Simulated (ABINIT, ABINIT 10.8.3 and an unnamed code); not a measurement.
# CsCdF3 (Pm-3m): Bethe-Salpeter spectra with ABINIT

Wanted: excitons and ε₂ of CsCdF3 (Pm-3m), with cost.

Calculated with ABINIT 10.8.3 and the unnamed code; LDA and many-body steps on it, plane waves.

## 1. The starting structure

It takes space group Pm-3m (No. 221, cubic). Conventional cell: a = 4.487 Å, b = 4.487 Å, c = 4.487 Å, α = 90.00°, β = 90.00°, γ = 90.00°. Nearest to Cs lie 12 F at 3.17 Å. Nearest to Cd lie 6 F at 2.24 Å. Nearest to F lie 2 Cd at 2.24 Å and 4 Cs at 3.17 Å. Farther neighbours and most contacts between anions are not listed.

The cell and positions are those that the Materials Project relaxed with its own functionals (PBE, PBE+U or r2SCAN), kept fixed. Spin-orbit coupling is left out unless a step names it.

## 2. Empty states on the mesh, 2×2×2 mesh, 75 bands

This step: ABINIT 10.8.3; DFT, LDA, plane waves, norm-conserving pseudopotentials.

The sums over transitions need many empty states on a uniform mesh; this step solves for them.

The input, run.abi:

```
acell 3*1.0 Angstrom
rprim 
  4.486810680000 0.000000000000 0.000000000000
  0.000000000000 4.486810680000 0.000000000000
  0.000000000000 0.000000000000 4.486810680000
ntypat 3
znucl 55 48 9
natom 5
typat 1 2 3 3 3
xred 
  0.000000000000 0.000000000000 0.000000000000
  0.500000000000 0.500000000000 0.500000000000
  0.000000000000 0.500000000000 0.500000000000
  0.500000000000 0.000000000000 0.500000000000
  0.500000000000 0.500000000000 0.000000000000
pp_dirpath "pseudos"
pseudos "Cs.upf, Cd.upf, F.upf"
ecut 47
ngkpt 2 2 2
nshiftk 1
shiftk 0 0 0
kptopt 1
chksymbreak 0
iscf -2
irdden 1
istwfk *1
nband 75
nbdbuf 6
tolwfr 1e-09
nstep 60
prtvol 0
indata_prefix "in"
outdata_prefix "out"
tmpdata_prefix "tmp"
```

Started as:

```bash
> OMP_NUM_THREADS=1 mpirun -n 4 abinit run.abi > log
```

Numbers of over 12 decimals in the logs are rounded to 6 here.

Output:

```text
.Version 10.8.3 of ABINIT. v10.8.2 released Aug 2026.

 Symmetries : space group Pm -3 m (#221); Bravais cP (primitive cubic)
[... echo of the input left out ...]
== DATASET  1 ==================================================================
-   mpi_nproc: 4, omp_nthreads: 1 (-1 if OMP is not activated)

--- !DatasetInfo
iteration_state: {dtset: 1, }
dimensions: {natom: 5, nkpt: 4, mband: 75, nsppol: 1, nspinor: 1, nspden: 1, mpw: 9448, }
cutoff_energies: {ecut:  47.0, pawecutdg:  -1.0, }
[...]
1.07847    1.07847    1.07847    1.08453    1.13193    1.13193    1.13193    1.19620
   1.19620    1.26268    1.28027    1.28027    1.28027    1.28135    1.28135    1.28135
   1.31096    1.33337    1.33337
 prteigrs : prtvol=0 or 1, do not print more k-points.

== END DATASET(S) ==============================================================
================================================================================

 -outvars: echo values of variables after computation  --------
            nband          75
             nkpt           4
          spgroup         221
 [... the other variables as echoed above ...]

 Calculation completed.
```

Elapsed: 30 s, on 4 MPI ranks of Arm Neoverse V2, shared host; peak memory 0.38 GiB; 2 min of CPU time.

Numbers from this step:

- gap: 3.083 eV
- k of the valence top: 0.5, 0.5, 0.5
- k of the conduction bottom: 0, 0, 0
- least direct gap: 4.172 eV
- k points computed: 4
- lowest point of the top converged band, above the valence top: 29.98 eV

On this mesh the gap is 3.083 eV.

The density comes from a self-consistent run that is not shown.

## 3. Screening, 2×2×2 mesh, 69 bands, screening to 98 eV

The RPA dielectric matrix is built and inverted for each q.

This step: RPA screening on LDA, plane waves, norm-conserving pseudopotentials.

Changes to run.abi since step 2:

```diff
@@ -23,10 +23,11 @@
 chksymbreak 0
-iscf -2
-irdden 1
 istwfk *1
-nband 75
-nbdbuf 6
-tolwfr 1e-09
-nstep 60
-prtvol 0
+occopt 1
+irdwfk 1
+optdriver 3
+nband 69
+ecuteps 3.6
+inclvkb 2
+awtr 1
+symchi 1
 indata_prefix "in"
```

Output:

```text
.Version 10.8.3 of ABINIT. v10.8.2 released Aug 2026.

 Symmetries : space group Pm -3 m (#221); Bravais cP (primitive cubic)
[... echo of the input left out ...]
== DATASET  1 ==================================================================
-   mpi_nproc: 4, omp_nthreads: 1 (-1 if OMP is not activated)

--- !DatasetInfo
iteration_state: {dtset: 1, }
dimensions: {natom: 5, nkpt: 4, mband: 69, nsppol: 1, nspinor: 1, nspden: 1, mpw: 9448, }
cutoff_energies: {ecut:  47.0, pawecutdg:  -1.0, }
[...]
--------------------------------------------------------------------------------
[... chi0 elements left out ...]
 For q-point:  0.000010 0.000020 0.000030
  dielectric constant =   2.6755
  dielectric constant without local fields =   2.8887

  Average fulfillment of the sum rule on Im[epsilon] for q-point    1 :     27.29  [%]
[... wings left out ...]
  q-point number  2        q = ( 0.500000, 0.000000, 0.000000) [r.l.u.]
--------------------------------------------------------------------------------
[... chi0 elements left out ...]
  Average fulfillment of the sum rule on Im[epsilon] for q-point    2 :     35.21  [%]

 [... 2 further q-points ...]
```

Elapsed: 12 s, on 4 MPI ranks; peak memory 1.2 GiB; 49 s of CPU time.

This step gave:

```
ε∞ with local fields, on this mesh, along the program's q direction : 2.675
the same without local fields                                       : 2.889
plasma frequency                                                    : 27.63 eV
plane waves in the screening matrix                                 : 203
```

Local fields lower ε∞ by 7 %. On a Γ-centred mesh this coarse the value itself is usually too large, while a short band sum pulls it down.

## 4. Self-energy, 2×2×2 mesh, 69 bands, screening to 98 eV

The self-energy is evaluated for the states that the input lists, and the levels follow from it, in one-shot runs by the linearised quasiparticle equation.

This step: G0W0 on LDA, plane waves, norm-conserving pseudopotentials.

Changes to run.abi since step 3:

```diff
@@ -26,8 +26,17 @@
 irdwfk 1
-optdriver 3
+optdriver 4
 nband 69
+gwcalctyp 0
+ecutsigx 47
+symsigma 1
+nkptgw 2
+kptgw 
+  0.5000000000 0.5000000000 0.5000000000
+  0.0000000000 0.0000000000 0.0000000000
+bdgw 
+  24 28
+  23 28
 ecuteps 3.6
-inclvkb 2
-awtr 1
-symchi 1
+irdscr 1
+ppmodel 1
 indata_prefix "in"
```

Output:

```text
.Version 10.8.3 of ABINIT. v10.8.2 released Aug 2026.

 Symmetries : space group Pm -3 m (#221); Bravais cP (primitive cubic)
[... echo of the input left out ...]
== DATASET  1 ==================================================================
-   mpi_nproc: 4, omp_nthreads: 1 (-1 if OMP is not activated)

--- !DatasetInfo
iteration_state: {dtset: 1, }
dimensions: {natom: 5, nkpt: 4, mband: 69, nsppol: 1, nspinor: 1, nspden: 1, mpw: 9448, }
cutoff_energies: {ecut:  47.0, pawecutdg:  -1.0, }
[...]
Band     E0 <VxcDFT>   SigX SigC(E0)      Z dSigC/dE  Sig(E)    E-E0       E
[...]
27   9.186  -8.532  -3.718  -2.772   0.878  -0.139  -6.738   1.793  10.979
       28   9.186  -8.532  -3.718  -2.772   0.878  -0.139  -6.738   1.793  10.979

== END DATASET(S) ==============================================================
================================================================================

 -outvars: echo values of variables after computation  --------
           etotal      0.0000000000E+00
            nband          69
             nkpt           4
          spgroup         221
 [... the other variables as echoed above ...]

 Calculation completed.
```

The job ended after 5.3 s (4 MPI ranks; peak memory 0.95 GiB; 21 s of CPU time).

This step gave:

```yaml
g0w0_gap_on_the_points_computed: 6.565 eV
starting_gap_on_the_mesh: 3.083 eV
k_of_the_valence_top: 0.5, 0.5, 0.5
k_of_the_conduction_bottom: 0, 0, 0
least_direct_g0w0_gap_on_the_computed_points: 7.813 eV
```

The gap on the mesh goes from 3.08 eV to 6.57 eV, a correction of +3.48 eV.

The gap opens by 3.482 eV; the next steps shift the empty bands rigidly by 3.482 eV. The least direct G0W0 gap is 7.813 eV, so this shift leaves the direct transitions −0.16 eV off.

## 5. Excitons

Optical absorption needs the electron-hole interaction, solved here in a basis of vertical transitions on the mesh.

This step: Bethe-Salpeter equation on LDA with a scissors shift, plane waves, norm-conserving pseudopotentials.

Changes to run.abi since step 4:

```diff
@@ -26,17 +26,17 @@
 irdwfk 1
-optdriver 4
-nband 69
-gwcalctyp 0
-ecutsigx 47
-symsigma 1
-nkptgw 2
-kptgw 
-  0.5000000000 0.5000000000 0.5000000000
-  0.0000000000 0.0000000000 0.0000000000
-bdgw 
-  24 28
-  23 28
+optdriver 99
+bs_calctype 1
+mbpt_sciss 3.482 eV
+bs_loband 9
+nband 28
+bs_exchange_term 1
+bs_coulomb_term 11
+bs_coupling 0
+bs_algorithm 1
+bs_freq_mesh 0 14 0.1 eV
+zcut 0.15 eV
 ecuteps 3.6
+ecutwfn 23.5
+inclvkb 2
 irdscr 1
-ppmodel 1
 indata_prefix "in"
```

Output:

```text
.Version 10.8.3 of ABINIT. v10.8.2 released Aug 2026.

 Symmetries : space group Pm -3 m (#221); Bravais cP (primitive cubic)
[... echo of the input left out ...]
== DATASET  1 ==================================================================
-   mpi_nproc: 4, omp_nthreads: 1 (-1 if OMP is not activated)

--- !DatasetInfo
iteration_state: {dtset: 1, }
dimensions: {natom: 5, nkpt: 4, mband: 28, nsppol: 1, nspinor: 1, nspden: 1, mpw: 3362, }
cutoff_energies: {ecut:  23.5, pawecutdg:  -1.0, }
electrons: {nelect:   5.00000000E+01, charge:   0.00000000E+00, occopt:   1.00000000E+00, tsmear:   1.00000000E-02, }

 Exciton: Calculation of dielectric properties by solving the Bethe-Salpeter equation
 in frequency domain and reciprocal space on a transitions basis set.
 Based on a program developed by L. Reining, V. Olevano, F. Sottile,
 S. Albrecht, and G. Onida. Incorporated in ABINIT by M. Giantomassi.

.Using double precision arithmetic ; gwpc =  8

[... cell and pseudopotentials left out ...]
--------------------------------------------------------------------------------

 ==== K-mesh for the wavefunctions ====
 Number of points in the irreducible wedge :     4
[... list of points left out ...]
 Together with 48 symmetry operations and time-reversal symmetry
 yields     8 points in the full Brillouin Zone.

 ==== Q-mesh for the screening function ====
 Number of points in the irreducible wedge :     4
[... list of points left out ...]
 Together with 48 symmetry operations and time-reversal symmetry
 yields     8 points in the full Brillouin Zone.

 vcoul_init : cutoff-mode = AUXILIARY_FUNCTION
 q-points for optical limit:   1
     1)      0.000010    0.000020    0.000030
 setmesh: FFT mesh size selected  =    25x   25x   25
          total number of points  =        15625

 ==== Fundamental parameters for the solution of the Bethe-Salpeter equation: ====
 Algorithm: Direct diagonalization.
 Dimension of the v, W matrices,  npweps  = 203
 Cutoff for the wavefunctions,    npwwfn  = 3287
 Number of k-points in the IBZ,   nkibz   = 4
 Highest empty band included,     nband   = 28
 === Spin UP ===
 Number of resonant transitions          408
 Lowest occupied state                   9
 Highest occupied state                  25
 Lowest unoccupied state                 26
 Highest unoccupied state                28
 Minimum frequency [eV]           Emin    =   0.00
 Maximum frequency [eV]           Emax    =  14.00
 Frequency step [eV]              dE      =   0.10
 Lorentzian broadening [eV]       eta     =   0.15
 RPA L0 with KS energies and KS wavefunctions
 Scissors operator energy [eV] =          3.48
 Local fields effects (v term) included
 Excitonic effects (W term) included
 Full W_GG' included
 W is read from an external SCR file
 Resonant-only calculation (Hermitian case)

 Calculating epsilon_Macro(q-->0,w), along the following directions:
 q = (  1.349450  0.000000  0.000000) [r.l.u.]
 q = (  0.000000  1.349450  0.000000) [r.l.u.]
 q = (  0.000000  0.000000  1.349450) [r.l.u.]
 q = (  1.349450  0.000000  0.000000) [r.l.u.]
 q = (  0.000000  1.349450  0.000000) [r.l.u.]
 q = (  0.000000  0.000000  1.349450) [r.l.u.]
 Number of electrons calculated from density =   49.9723; Expected =   50.0000
 average of density, n =  0.081982
 r_s =    1.4280
 omega_plasma =   27.6195 [eV]

. Writing resonant excitonic Hamiltonian on file out_BSR; file size=   0.00 [Gb].
 Direct diagonalization of the resonant excitonic Hamiltonian, Matrix size= 408
. Using LAPACK sequential version.
 Excitonic eigenvalues in eV up to n=   32
   6.04845   6.04946   6.04960   6.38429   6.38481   6.38509   7.68442   7.68567
   7.69214   8.26334   8.26338   8.26342   8.28427   8.28429   8.28436   8.36482
   8.45371   8.45372   8.71988   8.72161   8.72207   8.72520   8.72982   8.73251
   8.90620   8.91120   8.93701   8.99784   8.99785   9.00422   9.00720   9.00720

 First excitonic eigenvalue=    6.05 [eV]
 Last  excitonic eigenvalue=   17.57 [eV]

 GW  direct gap       7.65  0.00 [eV]
 EXC direct gap       6.05  0.00 [eV]
 EXC binding energy   1.61  0.00 [eV]

 Excitonic eigenvalues up to the GW energy gap [eV]
  1 (  6.05  0.00)
  2 (  6.05  0.00)
  3 (  6.05  0.00)
  4 (  6.38  0.00)
  5 (  6.38  0.00)
  6 (  6.39  0.00)

 Macroscopic dielectric function:
 omega [eV] <KS_RPA_nlf>  <GW_RPA_nlf>  <BSE>
   0.0000   1.9509   0.0000   1.6450   0.0000   1.8019   0.0000
   0.1000   1.9511   0.0007   1.6450   0.0002   1.8020   0.0003
   0.2000   1.9518   0.0014   1.6452   0.0003   1.8024   0.0007
   0.3000   1.9530   0.0021   1.6455   0.0005   1.8029   0.0011
   0.4000   1.9546   0.0028   1.6459   0.0007   1.8038   0.0014
   0.5000   1.9567   0.0035   1.6464   0.0008   1.8048   0.0018
   0.6000   1.9593   0.0043   1.6470   0.0010   1.8061   0.0021
   0.7000   1.9624   0.0051   1.6477   0.0012   1.8077   0.0025
   0.8000   1.9660   0.0058   1.6485   0.0013   1.8094   0.0029
   0.9000   1.9702   0.0067   1.6495   0.0015   1.8115   0.0032

 Writing KS-RPA macroscopic dielectric function without local fields to file: out_RPA_NLF_MDF
 Writing GW-RPA macroscopic dielectric function without local fields to file: out_GW_NLF_MDF
 Writing EXC Macroscopic dielectric function to file: out_EXC_MDF

== END DATASET(S) ==============================================================
================================================================================

 -outvars: echo values of variables after computation  --------
           etotal      0.0000000000E+00
            nband          28
             nkpt           4
          spgroup         221
 [... the other variables as echoed above ...]

 Calculation completed.
```

Elapsed: 11 s, on 4 MPI ranks; peak memory 0.51 GiB.

Numbers from this step:

- direct gap of the transition levels: 7.655 eV
- transitions in the window: 408
- first strong exciton (over a fiftieth of the strongest listed): 6.048 eV
- lowest state: 6.048 eV
- binding of the lowest state below the direct gap: 1.606 eV
- Coulomb term of one mesh cell: 1.703 eV

The binding is 0.94 times the screened Coulomb term of one mesh cell (1.70 eV), so it is not shown settled.

The lowest state lies at 6.048 eV, 1.606 eV under the direct gap.

Lines within 3 meV are set at the lowest of them, and the highest group, which the list may cut short, is left out. Lines of the exciton spectrum (strongest = 100):

```tsv
position (eV)	lines merged	oscillator strength, relative
6.048	3	100
6.384	3	0.0
7.684	2	21
7.692	1	9.1
8.263	3	0.0
8.284	3	0.0
```

The ε₂ has structure finer than the step of the table below, so its rows give means over 0.5 eV, whole bins alone (the curve runs from 0 to 13.9 eV). Peaks (eV: height): BSE 6.00: 4.25, 7.70: 1.51, 8.70: 2.70, 10.10: 3.72, 13.60: 3.77; no electron-hole interaction 7.70: 3.06, 9.30: 0.859, 10.50: 2.59, 11.60: 2.94, 11.90: 3.36, 12.90: 1.52; Kohn-Sham, no shift 4.20: 3.23, 7.00: 2.53, 8.10: 3.02, 8.40: 3.22, 11.60: 2.86, 12.40: 1.98, 13.50: 2.10.

Mean over the three Cartesian directions of q; broadening 0.15 eV; transition window only. Limits: finite bands, cutoff and mesh; d shell near the gap, gap tends to lie low; no spin-orbit coupling; coarse k mesh; exciton not shown settled in the k mesh. Table of ε₂ by photon energy; means over each step:

```tsv
photon energy (eV)	BSE	no electron-hole interaction	Kohn-Sham, no shift
0.5	0.00178	8.3e-4	0.00356
1.0	0.00362	0.00168	0.00757
1.5	0.00576	0.0026	0.0128
2.0	0.00832	0.00362	0.0206
2.5	0.0116	0.00479	0.0344
3.0	0.0160	0.00620	0.0668
3.5	0.0227	0.00790	0.200
4.0	0.0339	0.0101	1.66
4.5	0.0561	0.0132	0.915
5.0	0.115	0.0176	0.178
5.5	0.433	0.0249	0.306
6.0	2.82	0.0385	0.487
6.5	0.698	0.0718	0.368
7.0	0.239	0.214	1.67
7.5	0.782	1.73	1.15
8.0	0.602	0.839	2.11
8.5	1.27	0.176	2.48
9.0	1.58	0.327	1.36
9.5	1.18	0.472	1.00
10.0	2.62	0.389	0.365
10.5	1.15	1.68	0.443
11.0	0.500	1.15	0.475
11.5	0.452	2.16	2.03
12.0	0.233	2.45	1.41
12.5	0.336	1.34	1.73
13.0	0.698	0.981	1.01
13.5	2.54	0.365	1.57
```

## 6. Triplet (no exchange term)

Changes to run.abi since step 5:

```diff
@@ -29,5 +29,5 @@
 mbpt_sciss 3.482 eV
-bs_loband 9
-nband 28
-bs_exchange_term 1
+bs_loband 17
+nband 27
+bs_exchange_term 0
 bs_coulomb_term 11
@@ -35,3 +35,3 @@
 bs_algorithm 1
-bs_freq_mesh 0 14 0.1 eV
+bs_freq_mesh 0 12 0.1 eV
 zcut 0.15 eV
```

Output:

```text
.Version 10.8.3 of ABINIT. v10.8.2 released Aug 2026.

 Symmetries : space group Pm -3 m (#221); Bravais cP (primitive cubic)
[... echo of the input left out ...]
== DATASET  1 ==================================================================
-   mpi_nproc: 4, omp_nthreads: 1 (-1 if OMP is not activated)

--- !DatasetInfo
iteration_state: {dtset: 1, }
dimensions: {natom: 5, nkpt: 4, mband: 27, nsppol: 1, nspinor: 1, nspden: 1, mpw: 3362, }
cutoff_energies: {ecut:  23.5, pawecutdg:  -1.0, }
electrons: {nelect:   5.00000000E+01, charge:   0.00000000E+00, occopt:   1.00000000E+00, tsmear:   1.00000000E-02, }

 Exciton: Calculation of dielectric properties by solving the Bethe-Salpeter equation
 in frequency domain and reciprocal space on a transitions basis set.
 Based on a program developed by L. Reining, V. Olevano, F. Sottile,
 S. Albrecht, and G. Onida. Incorporated in ABINIT by M. Giantomassi.

.Using double precision arithmetic ; gwpc =  8

[... cell and pseudopotentials left out ...]
--------------------------------------------------------------------------------

 ==== K-mesh for the wavefunctions ====
 Number of points in the irreducible wedge :     4
[... list of points left out ...]
 Together with 48 symmetry operations and time-reversal symmetry
 yields     8 points in the full Brillouin Zone.

 ==== Q-mesh for the screening function ====
 Number of points in the irreducible wedge :     4
[... list of points left out ...]
 Together with 48 symmetry operations and time-reversal symmetry
 yields     8 points in the full Brillouin Zone.

 vcoul_init : cutoff-mode = AUXILIARY_FUNCTION
 q-points for optical limit:   1
     1)      0.000010    0.000020    0.000030
 setmesh: FFT mesh size selected  =    25x   25x   25
          total number of points  =        15625
[...]
average of density, n =  0.081982
 r_s =    1.4280
 omega_plasma =   27.6195 [eV]

. Writing resonant excitonic Hamiltonian on file out_BSR; file size=   0.00 [Gb].
 Direct diagonalization of the resonant excitonic Hamiltonian, Matrix size= 144
. Using LAPACK sequential version.
 Excitonic eigenvalues in eV up to n=   32
   6.02463   6.02571   6.02601   6.36218   6.36331   6.36416   7.60059   7.60701
   7.60970   7.77788   7.77793   8.25868   8.25880   8.25880   8.26041   8.26041
   8.26052   8.36736   8.71856   8.71980   8.72409   8.72651   8.73525   8.73553
   8.78348   8.93518   8.96445   8.97869   9.01168   9.06104   9.06106   9.16239

 First excitonic eigenvalue=    6.02 [eV]
 Last  excitonic eigenvalue=   13.85 [eV]

 GW  direct gap       7.65  0.00 [eV]
 EXC direct gap       6.02  0.00 [eV]
 EXC binding energy   1.63  0.00 [eV]

 Excitonic eigenvalues up to the GW energy gap [eV]
  1 (  6.02  0.00)
  2 (  6.03  0.00)
  3 (  6.03  0.00)
[...]
8 (  7.61  0.00)
  9 (  7.61  0.00)

 Macroscopic dielectric function:
 omega [eV] <KS_RPA_nlf>  <GW_RPA_nlf>  <BSE>
   0.0000   1.5862   0.0000   1.3699   0.0000   1.4786   0.0000
   0.1000   1.5864   0.0006   1.3700   0.0001   1.4787   0.0003
   0.2000   1.5870   0.0012   1.3701   0.0002   1.4790   0.0006
[...]
0.8000   1.5991   0.0050   1.3726   0.0010   1.4846   0.0023
   0.9000   1.6027   0.0057   1.3733   0.0011   1.4862   0.0026

 Writing KS-RPA macroscopic dielectric function without local fields to file: out_RPA_NLF_MDF
 Writing GW-RPA macroscopic dielectric function without local fields to file: out_GW_NLF_MDF
 Writing EXC Macroscopic dielectric function to file: out_EXC_MDF

== END DATASET(S) ==============================================================
================================================================================

 -outvars: echo values of variables after computation  --------
           etotal      0.0000000000E+00
            nband          27
             nkpt           4
          spgroup         221
 [... the other variables as echoed above ...]

 Calculation completed.
```

Elapsed: 5 s, on 4 MPI ranks; peak memory 0.49 GiB; 20 s of CPU time.

The lowest triplet lies at 6.025 eV; without spin-orbit coupling triplets are dark, so no spectrum is read.

(Continued in part 2 of 3.)

[Paths, hosts, dates, memory and timing lines, banners, echoed tables and standing remarks are left out of the program output.]

[Logs are printed without paths, hosts, clocks, repeated set-up lines and the standing remarks that a program may print on its own settings, such as how far it seeks lower states.]

[Runs of the session that timed out or met a known fault of the program may be left out.]

[Hosts, paths, dates, database ids (printed as entryN), source tags and the programs' standing remarks are cut or masked in the printed files.]

[G0W0 gaps are taken among the corrected bands and points alone; a level outside them can change the order at an edge.]

[Where the unnamed code stands beside ABINIT at settings called matched, ABINIT's density can come from a denser mesh and the files from another edition; pairs whose starting gaps differed by over 0.03 eV were left out, so agreement reads better than it is.]
